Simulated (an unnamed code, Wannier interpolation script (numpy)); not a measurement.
# Strain and the Hall conductivities of CdAg, part 2 of 2

Aim: follow the Hall conductivities of CdAg as the cell is strained.

unnamed code; PBE, plane waves, spinors with spin–orbit coupling; Wannier interpolation.

So far. Step 6 (Wannier functions): The run wrote the overlaps, projections and energies for the next step. Step 8 (The state with spin–orbit coupling, the unnamed code): The run, held to time reversal, converged; its Fermi energy lies at 16.32 eV on this program's zero.

## Step 9: The Wannier set

Level of this step: PBE plane-wave DFT on spinors with spin-orbit coupling, PAW potentials; Wannier functions (unnamed code).

The Wannier step is made anew for this run.

Trial orbitals: Cd 5s, Cd 5p, Cd 4d, Ag 5s, Ag 5p and Ag 4d (36 spinor functions). The windows are counted from the Fermi energy of the run before: outer to 35.0 eV above it, frozen to 3.0 eV.

File input.yaml:

```yaml
crystal:
  lattice:
    - [1.54185655, 0.89019129, 4.59205361]
    - [-1.54185655, 0.89019129, 4.59205361]
    - [0.0, -1.78038259, 4.59205361]
  atoms:
    - { symbol: Cd, position: [0.5, 0.5, 0.5] }
    - { symbol: Ag, position: [0.0, 0.0, 0.0] }
kpoints:
  mp_grid: { grid: [8, 8, 8] }
scf:
  occupations: { method: fermi_dirac, width: 0.05 }
  n_extra_bands: 15
  max_iter: 120
hamiltonian:
  xc: pbe
magnetization:
  noncollinear: true
  spin_orbit: true
checkpoint:
  read: ck
output:
  wannier:
    kmesh: [5, 5, 5]
    projections:
      - { species: Cd, l: s, shell: 5 }
      - { species: Cd, l: p, shell: 5 }
      - { species: Cd, l: d, shell: 4 }
      - { species: Ag, l: s, shell: 5 }
      - { species: Ag, l: p, shell: 5 }
      - { species: Ag, l: d, shell: 4 }
    seedname: w
    disentanglement:
      window: [6.35, 51.37]
      frozen_window: [6.35, 19.32]
      conv_tol: 1.0e-07
      mix: 0.5
    minimise: true
    conv_tol: 1.0e-05
    max_iter: 1500
    write_tb: true
```

Run with:

```sh
$ dft run input.yaml --threads 4 --pin off --max-ram 9216MiB --backend cpu --events-out ev --progress --plain --runs-dir out
```

Numbers of over 12 decimals in the logs are rounded to 6 here.

What it wrote:

```text
[...]
Crystal: 2 atoms, lattice volume = 37.817 Å³
Basis set: ecut = 420 eV, 729 PW (Γ), FFT grids on a1−a3, a2−a3, a3
Bands: 54, of which v1, the nominal top of the filled ones, is band 39 counted from 1 (38 counted from 0)
Symmetry: 12 space group operations + 12 with time reversal
[...]
k-points: 65 of 512
[...]
WARN: <dir> 1670 periodic images of 1662 elements of H(R) lie 4.88e-4 to 1.95e-3 Å beyond their element's nearest image, near the 9.77e-4 Å window within which an element is shared among its images; whether they share it moves the interpolated H(k) by 3.5e-2 eV (Frobenius norm, root mean square over the Brillouin zone); at the model's own mesh points H(k) does not change
[key lines of the parts left out:]
SCF converged after 3 iterations
Magnetization: |M| = 0.0000 μB,  M = (+0.0000, +0.0000, +0.0000) μB
Free energy (F): -15850.079873 eV
Fermi energy:    16.320380 eV
```

The job ended after 34 s (4 threads of Intel Xeon Platinum 8488C (Sapphire Rapids), shared host; peak memory 1.1 GiB).

This step gave:

```
gauge-invariant spread                         : 26.00 Å²
total spread                                   : 33.11 Å²
line searches of the spread                    : 65
subspace iterations                            : 173
mean miss of frozen states between mesh points : 0.01273 eV
```

## Step 10: Sums over the zone

The script again builds its own model from the overlaps and sums it.

File berry.in:

```
seed = w
model = projections
fermi_energy = 16.32040
temperature = 300
threads = 4
electrons = 23
meshes = 20 20 20  40 40 40  60 60 60
reduce_mesh = true
outer_window = 6.35 50.29
frozen_window = 6.35 19.32
subspace_iterations = 15
spread_steps = 150
start = atomic
l_leaves_out = 2 5  # p shells of the metals
broadening = 0.05
bands_file = bands.tsv
path = 0 0 0  0.5 0.5 0.5  0.80828023 0.19171977 0.5  0.5 -0.19171977 0.19171977  0.5 -5e-10 -2e-10  0 0 0
check_window = 1.5
```

Run with:

```sh
$ python berry.py berry.in
```

What it wrote:

```text
Wannier interpolation of Berry-phase quantities

 bands 88, functions 36, k-points 125 (5 5 5), neighbours 8
 states in the outer window: 62 to 70; frozen: 22 to 26
 subspace: Omega_I = 26.2488 A^2 after 15 iterations; least singular value of the projections 9.93e-02; spread descent 45 steps; share on the trial orbitals 0.9925
 total spread 42.6234 A^2
   n      centre (A)                     spread (A^2)
   1    0.0000    0.0000    6.8881     1.6809
   2    0.0000    0.0000    6.8881     1.6809
   3    0.0000    0.0000    6.8881     1.9971
   4    0.0000    0.0000    6.8881     1.9971
   5    0.0000    0.0000    6.8881     1.8752
   6    0.0000    0.0000    6.8881     1.8752
[...]
sums are averaged over 24 operations of the point group (12 with time reversal)
 Fermi level of the model for 23 electrons at 300 K: 16.3624 eV (+42 meV from the typed one)

 bands on the path within 1.5 eV of the Fermi level: miss against the run's own, r.m.s. 99.9 meV, largest 209 meV (380 levels)
 model ready after 29 s

 anomalous Hall conductivity at the Fermi level (S/cm)
   mesh            T = 0: yz          zx          xy    |  T: yz          zx          xy       seconds   points summed
   20   20   20          0.0         0.0         0.0  |         0.0         0.0         0.0       9.9      8000
   40   40   40          0.0         0.0         0.0  |         0.0         0.0         0.0       9.5      8125
   60   60   60          0.0         0.0         0.0  |         0.0         0.0         0.0      25.6     23625
 mesh 20 20 20: spin Hall z:xy x:yz y:zx      14.2      63.3      65.3; orbital      92.7     -80.5     333.9; Nernst   0.000   0.000   0.000
 mesh 40 40 40: spin Hall z:xy x:yz y:zx      20.3      49.7      51.2; orbital      84.5     -78.7     320.6; Nernst   0.000   0.000   0.000
 mesh 60 60 60: spin Hall z:xy x:yz y:zx      20.5      60.6      62.6; orbital      85.0     -80.0     332.7; Nernst   0.000   0.000   0.000
 largest part removed by the averaging on the shifted mesh 20 20 20 (noise of model and mesh): ahc 0, shc 11, ohc 12

 at the Fermi level, T = 300 K: states below 23.001, density of states 0.535 /eV a cell
[...]
plasma energies xx yy zz (eV):    8.801    8.801    9.134
[...]
spin Hall conductivity ((hbar/e) S/cm); rows current, columns field
   x         0.2        0.0        0.0
             0.0       -0.2       60.6
             0.0      -62.6        0.0
   y         0.0       -0.2      -60.6
            -0.2        0.0        0.0
            62.6        0.0        0.0
   z         0.0       20.5        0.0
           -20.5        0.0        0.0
             0.0        0.0        0.0
 orbital (atom-centred) Hall conductivity ((hbar/e) S/cm); rows current, columns field
   x         9.9        0.0        0.0
             0.0       -9.9      -80.0
             0.0     -332.7        0.0
   y         0.0       -9.9       80.0
            -9.9        0.0        0.0
           332.7        0.0        0.0
   z         0.0       85.0        0.0
           -85.0        0.0        0.0
             0.0        0.0        0.0
[...]
done after 74 s
```

The job ended after 75 s (4 threads; peak memory 0.63 GiB).

The model misses the run's bands near the Fermi energy by more than 50 meV r.m.s. or 400 meV, so its sums are not taken as properties.

Read from the output:

```yaml
least_singular_value_of_the_projections: 0.09929
miss_along_the_path_near_the_fermi_energy_r_m_s: 0.09995 eV
miss_along_the_path_near_the_fermi_energy_largest: 0.2089 eV
```

## Step 11: Results

- comparison: none obtained

**Reading.** Fewer than two runs gave values that stand (unstrained: the model missed its limits, volume strain -0.060: the model missed its limits and axial strain -0.040: the model missed its limits), so the series gives no comparison.

[Logs and program files are shortened in this print: banners, set-up blocks, solver, clock and traceback lines can be left out without a mark of their own.]

[Logs are printed without paths, hosts, clocks, repeated set-up lines and the standing remarks that a program may print on its own settings, such as how far it seeks lower states.]

[Hosts, paths, dates, database ids (printed as entryN), source tags and the programs' standing remarks are cut or masked in the printed files.]

[Where a cell is said to come from a database of computed structures, the database is the Materials Project.]

[Lattice constants of own cells that a recipe calls measured were typed without a cited source.]
